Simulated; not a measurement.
# VS2: parallel and opposed starts

Wanted: the moments of VS2 and the energy of each order that was tried.

Calculated with an electronic-structure code; PBEsol with U = 3.2 eV on V d; plane-wave spin-polarised DFT, collinear, PAW, self-consistent single point; PAW set soft_1.

## (1) The structure

It takes space group P-3m1 (No. 164, trigonal). Conventional cell: a = 3.270 Å, b = 3.270 Å, c = 5.933 Å, α = 90.00°, β = 90.00°, γ = 120.00°. V has 6 S at 2.36 Å nearest. Nearest to S lie 3 V at 2.36 Å. Farther neighbours and most contacts between anions are not listed.

## (2) Start 1: ferro +

The first start has every moment pointing the same way.

Contents of input.yaml:

```yaml
crystal:
  lattice:
    - [3.2696652275, 0.0, 0.0]
    - [-1.6348326138, 2.8316131489, 0.0]
    - [0.0, 0.0, 5.93307177]
  atoms:
    - { symbol: V, position: [0.0, 0.0, 0.0], spin: 2.0 }
    - { symbol: S, position: [0.66666667, 0.33333333, 0.76062333] }
    - { symbol: S, position: [0.33333333, 0.66666667, 0.23937667] }
magnetization:
  spin_polarized: true
kpoints:
  mp_grid: { grid: [10, 10, 6] }
hamiltonian:
  xc: pbesol
  hubbard:
    sites: [{ species: V, l: d, u_eff: 3.2 }]
    projectors: ortho-atomic
  pseudopotentials: { kind: paw, paw: { folder: soft_1 }, xc_functional: pbe }
scf:
  occupations: { method: fermi_dirac, width: 0.05 }
checkpoint:
  write: ground.run
  compress: false
  write_wavefunctions: false
  write_every: 100000
```

The run is started by

```console
> dft run input.yaml --threads 4 --pin off --max-ram 8192MiB --backend cpu --events-out ev --progress --plain --runs-dir out
```

Numbers of over 12 decimals in the logs are rounded to 6 here.

What it wrote:

```text
Engine: dft, aarch64-unknown-linux-gnu
Pseudopotentials: kind: paw
Pseudopotential: V, paw, valence charge 13, recommended cutoff 420 eV (normal), soft_1/V.paw
Pseudopotential: S, paw, valence charge 6, recommended cutoff 420 eV (normal), soft_1/S.paw
Functional definition: PBEsol
  exchange = pbesol_x
  correlation = pbesol_c
Crystal: 3 atoms, lattice volume = 54.931 Å³
Basis set: ecut = 420 eV, 1087 PW (Γ)
Bands: 18, of which v1, the nominal top of the filled ones, is band 13 counted from 1 (12 counted from 0)
Symmetry: 12 space group operations
Space group: P-3m1 (ITA 164), of the structure as read, at distance tolerance 3.8e-5 Å
Magnetic group: BNS 164.85 (UNI 1315), of the structure as read, at distance tolerance 3.8e-5 Å
k-points: 72 of 600
Non-local potential: V, projectors of the file, l = 0: 3, l = 1: 2, l = 2: 3, l = 3: 1
Non-local potential: S, projectors of the file, l = 0: 2, l = 1: 2, l = 2: 1
PAW form: soft (Blöchl's): semilocal exchange-correlation on the pseudo side does not see the compensation charge
PAW frozen core: V, regenerated for the run's functional, and the local potential with it (the file was generated under x = pbe(κ = 0.804, μ = 0.219515), c = pbe(β = 0.066725))
PAW frozen core: S, regenerated for the run's functional, and the local potential with it (the file was generated under x = pbe(κ = 0.804, μ = 0.219515), c = pbe(β = 0.066725))
PAW one-centre angular grid: V, 590 points (default); XC on 64 Gauss nodes
PAW one-centre angular grid: S, 110 points (default); XC on 64 Gauss nodes
Initial density: superposition of atomic densities (chi_scale 0.1, normalization cell, long waves kept (reshape's long-wave potential 0.05 eV rms))
Starting moments: Σ|m| = 2 μB on 1 of 3 sites
Initial wavefunctions: pseudopotential atomic-orbital guess
Functional: x = pbesol(κ = 0.804, μ = 0.123457), c = pbesol(β = 0.046)
SCF iter   1: F=—  HF=-4654.687316 eV  |F-HF|=—  |Δ(HF+E_count)|=         —  Δρ=3.35e-2 (↑3.35e-2 ↓3.10e-2)  dr2=2.38e0  dr2_m=3.28e-1  M=1.144 μB ∫|m|=2.100 μB  β_m=0.30  ethr=3.10e-3  ⟨swp⟩=6.2  Hψ=14553  notcnv=0
preconditioner: auto → Kerker (q_TF=auto, 2.393 Å⁻¹)  [metal: Δε(μ)=0.006 eV  Ē_g=8.454 eV  σ=0.050 eV  W_gap=0.03  n_scr=10 (ndim 8)  ℏωp=20.7 eV  f_vac=0.002  D(μ)=1.29/eV (n_scr^D=2)]
spin=Collinear: Kerker preconditioning applied to the charge; magnetization (m = ρ↑ − ρ↓) channel mixes plain (no charge-response kernel on spin).
SCF iter   2: F=—  HF=-4654.645973 eV  |F-HF|=—  |Δ(HF+E_count)|=   4.13e-2  Δρ=2.44e-2 (↑2.25e-2 ↓2.44e-2)  dr2=1.85e0  dr2_m=1.59e-1  M=1.148 μB ∫|m|=2.147 μB  β_m=0.30  ethr=3.10e-3  ⟨swp⟩=2.0  Hψ=4268  notcnv=0  defer=12
SCF iter   3: F=—  HF=-4654.364276 eV  |F-HF|=—  |Δ(HF+E_count)|=   2.82e-1  Δρ=2.39e-2 (↑2.39e-2 ↓1.43e-2)  dr2=2.68e-1  dr2_m=1.46e-1  M=1.043 μB ∫|m|=2.046 μB  β_m=0.30  ethr=3.10e-3  ⟨swp⟩=3.1  Hψ=4819  notcnv=0  defer=12
SCF iter   4: F=—  HF=-4654.389577 eV  |F-HF|=—  |Δ(HF+E_count)|=   2.53e-2  Δρ=1.34e-2 (↑1.34e-2 ↓1.14e-2)  dr2=8.22e-2  dr2_m=6.35e-2  M=1.057 μB ∫|m|=2.093 μB  β_m=0.30  ethr=1.07e-3  ⟨swp⟩=2.0  Hψ=4211  notcnv=0  defer=72
SCF iter   5: F=—  HF=-4654.430998 eV  |F-HF|=—  |Δ(HF+E_count)|=   4.14e-2  Δρ=1.07e-2 (↑7.81e-3 ↓1.07e-2)  dr2=2.52e-1  dr2_m=1.79e-2  M=1.117 μB ∫|m|=2.176 μB  β_m=1.00  ethr=3.29e-4  ⟨swp⟩=2.8  Hψ=4549  notcnv=0  defer=72
SCF iter   6: F=—  HF=-4654.440363 eV  |F-HF|=—  |Δ(HF+E_count)|=   9.36e-3  Δρ=2.79e-3 (↑2.76e-3 ↓2.79e-3)  dr2=8.64e-3  dr2_m=2.83e-3  M=1.055 μB ∫|m|=2.166 μB  β_m=0.30  ethr=3.29e-4  ⟨swp⟩=2.7  Hψ=4455  notcnv=0  defer=72
SCF iter   7: F=—  HF=-4654.447758 eV  |F-HF|=—  |Δ(HF+E_count)|=   7.40e-3  Δρ=2.60e-3 (↑2.27e-3 ↓2.60e-3)  dr2=3.35e-3  dr2_m=2.29e-3  M=1.052 μB ∫|m|=2.155 μB  β_m=0.30  ethr=3.46e-5  ⟨swp⟩=1.9  Hψ=3650  notcnv=0  defer=72
Mixer restart at iter 7: flushing history
spin-set hold released at iteration 7 (site moments contracting): the magnetisation degrees of freedom join the quasi-Newton model from the next iteration; the mixer history was flushed
SCF iter   8: F=—  HF=-4654.453093 eV  |F-HF|=—  |Δ(HF+E_count)|=   5.33e-3  Δρ=2.74e-3 (↑2.74e-3 ↓2.03e-3)  dr2=1.32e-3  dr2_m=2.47e-3  M=1.048 μB ∫|m|=2.137 μB  β_m=0.65  ethr=1.34e-5  ⟨swp⟩=1.2  Hψ=2665  notcnv=0  defer=72
SCF iter   9: F=—  HF=-4654.464425 eV  |F-HF|=—  |Δ(HF+E_count)|=   1.13e-2  Δρ=2.25e-3 (↑2.25e-3 ↓1.87e-3)  dr2=4.60e-3  dr2_m=1.08e-3  M=1.045 μB ∫|m|=2.106 μB  β_m=0.82  ethr=5.28e-6  ⟨swp⟩=2.0  Hψ=4778  notcnv=0  defer=72
[...]
SCF 1 converged in 24 iterations: F = -4654.459694 eV  dr2 = 7.44e-9
  greatest PAW one-centre occupation: 1.000 electrons in one spin orbital (limit 2), on the V atom at site 0 (counted from 0), in its partial waves of l = 0
Following the negative reading down, search 1: the free energy F (with its fill's electron-count term) along its direction. At the converged state itself: F - F(close) = -2.983e-10 eV
  point 1 (+, 4.0e-4 eV away): F - F(close) = -1.632e-4 eV
  point 2 (+, 1.6e-3 eV away): F - F(close) = -6.892e-4 eV
  point 3 (+, 6.4e-3 eV away): F - F(close) = -3.053e-3 eV
  point 4 (+, 2.6e-2 eV away): F - F(close) = -1.234e-2 eV
  point 5 (+, 1.0e-1 eV away): F - F(close) = -3.116e-2 eV
  point 6 (+, 4.1e-1 eV away): F - F(close) = -4.205e-2 eV
  point 7 (+, 1.6e0 eV away): F - F(close) = +3.153e-2 eV
  point 8 (-, 2.6e-2 eV away): F - F(close) = -6.585e-3 eV
  point 9 (-, 1.0e-1 eV away): F - F(close) = -1.992e-2 eV
  point 10 (-, 4.1e-1 eV away): F - F(close) = -3.979e-2 eV
  point 11 (-, 1.6e0 eV away): F - F(close) = +4.130e-3 eV
Initial density: handed on by an earlier stage of this run
Starting moments: Σ|m| = 2 μB on 1 of 3 sites; this step starts from the density that it was given
Initial wavefunctions: those handed on with the density
[...]
preconditioner: auto → Kerker (q_TF=auto, 2.393 Å⁻¹)  [metal: Δε(μ)=0.040 eV  Ē_g=8.592 eV  σ=0.050 eV  W_gap=0.20  n_scr=10 (ndim 8)  ℏωp=20.7 eV  f_vac=0.016  D(μ)=1.51/eV (n_scr^D=10)]
spin=Collinear: Kerker preconditioning applied to the charge; magnetization (m = ρ↑ − ρ↓) channel mixes plain (no charge-response kernel on spin).
[...]
SCF 2 converged in 9 iterations: F = -4654.508482 eV  dr2 = 5.28e-9
The result is that of the SCF that stage 1 started: 0.049 eV lower in free energy than the state whose close was followed first; 24 iterations were spent on what was left
Symmetry: 4 space group operations
k-points: 172 of 600
Initial density: read from a saved state, or passed on in memory by an earlier SCF of this step, an earlier step, the calling program or the single point that the run made first
[...]
preconditioner: auto → Kerker (q_TF=auto, 2.393 Å⁻¹)  [metal: Δε(μ)=0.034 eV  Ē_g=8.573 eV  σ=0.050 eV  W_gap=0.17  n_scr=10 (ndim 8)  ℏωp=20.7 eV  f_vac=0.016  D(μ)=0.12/eV (n_scr^D=0)]
spin=Collinear: Kerker preconditioning applied to the charge; magnetization (m = ρ↑ − ρ↓) channel mixes plain (no charge-response kernel on spin).
[...]
SCF 3 converged in 8 iterations: F = -4654.533614 eV  dr2 = 4.58e-9
[...]
preconditioner: auto → Kerker (q_TF=auto, 2.393 Å⁻¹)  [metal: Δε(μ)=0.003 eV  Ē_g=8.574 eV  σ=0.050 eV  W_gap=0.02  n_scr=10 (ndim 8)  ℏωp=20.7 eV  f_vac=0.016  D(μ)=0.50/eV (n_scr^D=2)]
spin=Collinear: Kerker preconditioning applied to the charge; magnetization (m = ρ↑ − ρ↓) channel mixes plain (no charge-response kernel on spin).
[...]
SCF iter   8: F=-4654.540881 eV  HF=-4654.540881 eV  |F-HF|=3.65e-9  |Δ(HF+E_count)|=  1.32e-10  Δρ=2.04e-6 (↑1.55e-6 ↓2.04e-6)  dr2=5.86e-9  dr2_m=9.48e-10  M=1.083 μB ∫|m|=1.845 μB  ethr=2.34e-11  ⟨swp⟩=1.0  Hψ=22935  notcnv=0
SCF 4 converged in 8 iterations: F = -4654.540881 eV  dr2 = 5.86e-9
iter 1 solved again at ethr=1.49e-6 eV; its pass at ethr=3.10e-3 eV (dr2=3.72e-4 eV) is discarded
SCF iter   1: F=—  HF=-4654.540881 eV  |F-HF|=—  |Δ(HF+E_count)|=         —  Δρ=3.25e-6 (↑3.25e-6 ↓2.66e-6)  dr2=3.13e-8  dr2_m=8.80e-10  M=1.083 μB ∫|m|=1.845 μB  β_m=0.30  ethr=1.49e-6  ⟨swp⟩=3.2  Hψ=51484  notcnv=0
eigensolver tolerance schedule: the retry pair's looser diagonalisation over-reported the residual by 11882.42 of it (diagonalisation noise at an unbounded share of the residual, at the tolerance the schedule requests for it); recorded, not acted on — ethr = c·dr2/N_el stays at c = 1.0e-1
preconditioner: auto → Kerker (q_TF=auto, 2.393 Å⁻¹)  [metal: Δε(μ)=0.011 eV  Ē_g=8.391 eV  σ=0.050 eV  W_gap=0.05  n_scr=10 (ndim 8)  ℏωp=20.7 eV  f_vac=0.016  D(μ)=0.86/eV (n_scr^D=2)]
spin=Collinear: Kerker preconditioning applied to the charge; magnetization (m = ρ↑ − ρ↓) channel mixes plain (no charge-response kernel on spin).
SCF iter   2: F=—  HF=-4654.540881 eV  |F-HF|=—  |Δ(HF+E_count)|=   2.60e-7  Δρ=2.04e-6 (↑2.04e-6 ↓1.32e-6)  dr2=4.70e-9  dr2_m=1.02e-9  M=1.083 μB ∫|m|=1.845 μB  β_m=0.30  ethr=1.25e-10  ⟨swp⟩=6.8  Hψ=25904  notcnv=0
SCF iter   3: F=-4654.540881 eV  HF=-4654.540881 eV  |F-HF|=5.09e-10  |Δ(HF+E_count)|=  2.78e-10  Δρ=1.23e-6 (↑1.23e-6 ↓1.23e-6)  dr2=1.63e-9  dr2_m=5.92e-10  M=1.083 μB ∫|m|=1.845 μB  ethr=1.88e-11  ⟨swp⟩=1.0  Hψ=16540  notcnv=0
SCF 5 converged in 3 iterations: F = -4654.540881 eV  dr2 = 1.63e-9
Symmetry: 2 space group operations
k-points: 304 of 600
Initial wavefunctions: those read from a saved state, or passed on in memory by an earlier step or the calling program
iter 1 solved again at ethr=6.52e-12 eV; its pass at ethr=4.00e-6 eV (dr2=1.63e-9 eV) is discarded
SCF iter   1: F=—  HF=-4654.540881 eV  |F-HF|=—  |Δ(HF+E_count)|=         —  Δρ=1.23e-6 (↑1.23e-6 ↓1.23e-6)  dr2=1.62e-9  dr2_m=5.93e-10  M=1.083 μB ∫|m|=1.845 μB  ethr=6.52e-12  ⟨swp⟩=1.0  Hψ=69625  notcnv=0
spin=Collinear: Kerker preconditioning applied to the charge; magnetization (m = ρ↑ − ρ↓) channel mixes plain (no charge-response kernel on spin).
SCF iter   2: F=—  HF=-4654.540880 eV  |F-HF|=—  |Δ(HF+E_count)|=   1.06e-6  Δρ=6.55e-5 (↑6.55e-5 ↓2.30e-5)  dr2=6.42e-6  dr2_m=2.78e-7  M=1.083 μB ∫|m|=1.845 μB  ethr=4.00e-6  ⟨swp⟩=1.6  Hψ=58580  notcnv=0
SCF iter   3: F=—  HF=-4654.540881 eV  |F-HF|=—  |Δ(HF+E_count)|=   1.04e-6  Δρ=6.11e-6 (↑6.11e-6 ↓3.60e-6)  dr2=4.61e-8  dr2_m=2.27e-9  M=1.083 μB ∫|m|=1.845 μB  ethr=4.00e-10  ⟨swp⟩=2.7  Hψ=31536  notcnv=0
SCF iter   4: F=-4654.540881 eV  HF=-4654.540881 eV  |F-HF|=2.11e-10  |Δ(HF+E_count)|=   2.71e-8  Δρ=4.22e-7 (↑4.22e-7 ↓2.03e-7)  dr2=2.50e-10  dr2_m=1.18e-11  M=1.083 μB ∫|m|=1.845 μB  ethr=2.55e-10  ⟨swp⟩=1.0  Hψ=24320  notcnv=0
an SCF along what the orbitals of the run's state read of its open shells (or to have them read: on a GPU, or by another smearing), with 10 of the crystal's symmetry operations given up (304 k-points in place of 72), reached no lower state that the run goes on to. This is no proof of a minimum
SCF converged after 3 iterations
Magnetization: 1.0827 μB (13.0413 up, 11.9587 down)
Absolute magnetization: 1.8449 μB (∫|ρ↑−ρ↓|, with the PAW one-centre terms)
Spin contamination: 0.1887 ħ² per cell (⟨S²⟩ above its minimum at these occupations)
Per-site moments (μB) at R_I (Å): [(1.239629, 0.974465), (-0.150381, 0.974465), (-0.150381, 0.974465)]
Free energy (F): -4654.540881 eV
Harris-Foulkes:  -4654.540881 eV  (|F-HF|=5.09e-10)
Internal energy: -4654.533948 eV  (E = F + TS)
E sigma→0 (E₀):  -4654.537415 eV
Entropy (-TS):   -0.006933 eV (-2.311 meV/atom)
Fermi energy:    7.970219 eV
--- Per-component energies (eV) ---
  E_band       = -246.937542
  E_kinetic    = 505.739442
  E_local      = -2188.148417  (includes V_loc(G=0)·N_el)
  E_nonlocal   = 151.156142
  E_hartree    = 912.113216
  E_xc         = -290.059458
  E_vxc        = -309.970791  (∫ρ·V_xc dr)
  E_hubbard    = 2.808525  (on-site DFT+U / exact-exchange correction)
  E_vhub       = -0.219320  (the Hubbard potential's part of the band-sum identity)
  E_paw        = -2282.840853  (= ΣΔE_a)
  E_vpaw       = -229.723816  (= ΣTr[D̂ρ^β])
  E_aug_tail   = 0.001090  (compensation charges beyond the density's cutoff)
  E_ewald      = -1465.577212
  E_core_change = 0.273578  (= ΣΔE_core)
  E_smearing   = -0.006933  (= −TS)
  E_closure    = -0.000000  (closes the sum)
  Σ components = -4654.540881   (vs F -4654.540881, Δ=0.00e0)
--- Band table (eV; the first three rows and the last of 344) ---
  k-point 0 ↑: bands = [... 9 lower, 6.1436, 6.9810, 7.7118, 8.3254, 8.5630, 8.5687, 11.2461, 11.4817, ... 1 higher]
  k-point 1 ↑: bands = [... 9 lower, 6.1421, 6.9324, 7.1339, 8.5383, 8.5441, 8.6447, 11.2882, 11.5226, ... 1 higher]
  k-point 2 ↑: bands = [... 9 lower, 6.1025, 6.1392, 7.0040, 8.4906, 8.4962, 8.8922, 11.3718, 11.6043, ... 1 higher]
  k-point 171 ↓: bands = [... 9 lower, 5.3820, 6.4376, 6.7705, 8.7294, 10.7792, 10.9599, 12.0216, 12.5506, ... 1 higher]
Occupation matrices written to <dir>
```

Wall time 78 s (4 threads of Arm Neoverse V2, shared host); peak memory 1.6 GiB; 5.1 min of CPU time.

Reading the cycles: dr2 is the Hartree energy of the density residual (eV), the measure of convergence; HF is the Harris–Foulkes estimate of the energy, which meets the free energy F at convergence.

Site moment by atom:

| atom | site moment (μB) |
| --- | --- |
| V1 | 1.24 |
| S2 | -0.15 |
| S3 | -0.15 |

The run ends ferromagnetic, with moments up to 1.24 μB.

## (3) Order 2, typed as antiferro q=(0,1/2,0) +−

Wavevectors q are in fractions of the reciprocal vectors of the first cell as typed.

Opposed moments come next; the k mesh has the same density, so that energies compare.

To compare like with like, the orbital state of the lowest run so far is carried over.

The cell is doubled to 6 atoms to hold this order.

Contents of input.yaml:

```yaml
crystal:
  lattice:
    - [3.2696652275, 0.0, 0.0]
    - [-3.2696652276, 5.6632262978, 0.0]
    - [0.0, 0.0, 5.93307177]
  atoms:
    - { symbol: V, position: [0.0, 0.0, 0.0], spin: 2.0 }
    - { symbol: V, position: [0.0, 0.5, 0.0], spin: -2.0 }
    - { symbol: S, position: [0.66666667, 0.166666665, 0.76062333] }
    - { symbol: S, position: [0.66666667, 0.666666665, 0.76062333] }
    - { symbol: S, position: [0.33333333, 0.333333335, 0.23937667] }
    - { symbol: S, position: [0.33333333, 0.833333335, 0.23937667] }
magnetization:
  spin_polarized: true
kpoints:
  mp_grid: { grid: [10, 5, 6] }
hamiltonian:
  xc: pbesol
  hubbard:
    occupation_matrices:
      a0_more:
        matrix:
          - [0.2682, 0.0452, -0.0261, 0.0204, -0.0354]
          - [0.0452, 0.5818, 0.0265, -0.0738, -0.0831]
          - [-0.0261, 0.0265, 0.6124, -0.1683, -0.0738]
          - [0.0204, -0.0738, -0.1683, 0.6612, 0.1746]
          - [-0.0354, -0.0831, -0.0738, 0.1746, 0.4595]
      a0_less:
        matrix:
          - [0.1206, 0.0009, -0.0005, -0.002, 0.0034]
          - [0.0009, 0.2836, -0.0014, 0.0057, 0.1073]
          - [-0.0005, -0.0014, 0.282, 0.1139, 0.0057]
          - [-0.002, 0.0057, 0.1139, 0.1861, -0.0055]
          - [0.0034, 0.1073, 0.0057, -0.0055, 0.1924]
    sites:
      - { site: 0, l: d, u_eff: 3.2, starting_ns: [{ spin: up, occupation_matrix: a0_more }, { spin: down, occupation_matrix: a0_less }] }
      - { site: 1, l: d, u_eff: 3.2, starting_ns: [{ spin: up, occupation_matrix: a0_less }, { spin: down, occupation_matrix: a0_more }] }
    projectors: ortho-atomic
  pseudopotentials: { kind: paw, paw: { folder: soft_1 }, xc_functional: pbe }
scf:
  occupations: { method: fermi_dirac, width: 0.05 }
  lower_state_search: "off"
checkpoint:
  write: ground.run
  compress: false
  write_wavefunctions: false
  write_every: 100000
```

What it wrote:

```text
Warning: crystal.symmetry: narrowed to the stabiliser of the occupation matrices — unitary ops 4 → 2, anti-unitary 4 → 2; lowered by the specified shells (site 0, l: d), (site 1, l: d); largest admitted image defect 2.2e-16, smallest excluded 3.5e-1 — at a splitting's scale: the group the occupation matrices' own texture admits
[...]
Crystal: 6 atoms, lattice volume = 109.862 Å³
Basis set: ecut = 420 eV, 2143 PW (Γ)
Bands: 33, of which v1, the nominal top of the filled ones, is band 25 counted from 1 (24 counted from 0)
Symmetry: 2 space group operations
k-points: 152 of 300
[...]
Starting moments: Σ|m| = 4 μB on 2 of 6 sites
[...]
the translation (0, 0.5, 0) carries every atom to within crystal.symmetry.tolerance of an atom of its element with the starting moment reversed, but both spin channels are solved: the dense FFT box has an odd point count along it
SCF iter   1: F=—  HF=-9309.854428 eV  |F-HF|=—  |Δ(HF+E_count)|=         —  Δρ=3.72e-2 (↑3.72e-2 ↓3.72e-2)  dr2=5.97e0  dr2_m=8.31e-1  M=-0.000 μB ∫|m|=3.350 μB  β_m=0.30  ethr=3.10e-3  ⟨swp⟩=8.5  Hψ=51161  notcnv=0  defer=8
[...]
SCF iter  29: F=-9309.027695 eV  HF=-9309.027695 eV  |F-HF|=9.88e-9  |Δ(HF+E_count)|=   2.88e-8  Δρ=2.28e-6 (↑1.96e-6 ↓2.28e-6)  dr2=1.53e-8  dr2_m=1.47e-9  M=-0.000 μB ∫|m|=3.330 μB  ethr=5.78e-11  ⟨swp⟩=1.0  Hψ=28226  notcnv=0
SCF 1 converged in 29 iterations: F = -9309.027695 eV  dr2 = 1.53e-8
[...]
SCF converged after 29 iterations
an eigenvalue changed by more than its tolerance at an iteration that met the thresholds in force, so the SCF went on 1 time: the last check found none over its tolerance
Magnetization: -0.0000 μB (25.0000 up, 25.0000 down)
Absolute magnetization: 3.3308 μB (∫|ρ↑−ρ↓|, with the PAW one-centre terms)
[...]
Per-site moments (μB) at R_I (Å): [(1.281723, 0.974465), (-1.281739, 0.974465), (-0.039609, 0.974465), (0.039609, 0.974465), (0.039609, 0.974465), (-0.039609, 0.974465)]
Free energy (F): -9309.027695 eV
[...]
Internal energy: -9309.004896 eV  (E = F + TS)
E sigma→0 (E₀):  -9309.016296 eV
Entropy (-TS):   -0.022798 eV (-3.800 meV/atom)
Fermi energy:    7.842927 eV
[...]
--- Specified on-site occupations, and those of the state reported ---
  electrons in the specified blocks: 7.2956 specified, 7.3712 found
  site 0 (l=d) ↑: largest change of an orbital's occupation 0.2936; electrons 2.5831 specified, 2.6268 found; spectral distance 0.1988
  site 1 (l=d) ↓: largest change of an orbital's occupation 0.2935; electrons 2.5831 specified, 2.6268 found; spectral distance 0.1988
[...]
Occupation matrices written to <dir>
```

It took 34 s on 4 threads; peak memory 1.1 GiB; 2.3 min of CPU time.

Site moment by atom:

| atom | site moment (μB) |
| --- | --- |
| V1 | 1.28 |
| V2 | -1.28 |
| S3 | -0.04 |
| S4 | 0.04 |
| S5 | 0.04 |
| S6 | -0.04 |

The run ends antiferromagnetic, with moments up to 1.28 μB, 9.01 meV an atom above the first run in free energy.

## (4) Start 3: antiferro q=(0,0,1/2) +−

A self-consistent run from these starting moments shows which magnetic state they lead to.

To compare like with like, the orbital state of the lowest run so far is carried over.

This order needs a doubled cell of 6 atoms.

This run holds the same structure in another cell (b 6.539 → 3.270 Å, c 5.933 → 11.866 Å).

input.yaml, the sections that differ from step 3:

```yaml
crystal:
  lattice:
    - [3.2696652275, 0.0, 0.0]
    - [-1.6348326138, 2.8316131489, 0.0]
    - [0.0, 0.0, 11.86614354]
  atoms:
    - { symbol: V, position: [0.0, 0.0, 0.0], spin: 2.0 }
    - { symbol: V, position: [0.0, 0.0, 0.5], spin: -2.0 }
    - { symbol: S, position: [0.66666667, 0.33333333, 0.380311665] }
    - { symbol: S, position: [0.66666667, 0.33333333, 0.880311665] }
    - { symbol: S, position: [0.33333333, 0.66666667, 0.119688335] }
    - { symbol: S, position: [0.33333333, 0.66666667, 0.619688335] }
kpoints:
  mp_grid: { grid: [10, 10, 3] }
# magnetization, hamiltonian, scf, checkpoint: as in step 3
```

What it wrote:

```text
[...]
Crystal: 6 atoms, lattice volume = 109.862 Å³
Basis set: ecut = 420 eV, 2163 PW (Γ)
Bands: 33, of which v1, the nominal top of the filled ones, is band 25 counted from 1 (24 counted from 0)
Symmetry: 2 space group operations
k-points: 152 of 300
[...]
Starting moments: Σ|m| = 4 μB on 2 of 6 sites
[...]
Free energy (F): -9309.077530 eV
[...]
Internal energy: -9309.063754 eV  (E = F + TS)
E sigma→0 (E₀):  -9309.070642 eV
Entropy (-TS):   -0.013776 eV (-2.296 meV/atom)
Fermi energy:    7.972204 eV
[...]
--- Specified on-site occupations, and those of the state reported ---
  electrons in the specified blocks: 7.2956 specified, 7.2938 found
[...]
Occupation matrices written to <dir>
[key lines of the parts left out:]
SCF converged after 26 iterations
Magnetization: 0.0000 μB (25.0000 up, 25.0000 down)
```

Wall time 17 s (4 threads); peak memory 1.1 GiB; 66 s of CPU time.

(Continued in part 2 of 2.)

[Logs and program files are shortened in this print: banners, set-up blocks, solver, clock and traceback lines can be left out without a mark of their own.]

[Logs are printed without paths, hosts, clocks, repeated set-up lines and the standing remarks that a program may print on its own settings, such as how far it seeks lower states.]

[Hosts, paths, dates, database ids (printed as entryN), source tags and the programs' standing remarks are cut or masked in the printed files.]

[Where a cell is said to come from a database of computed structures, the database is the Materials Project.]
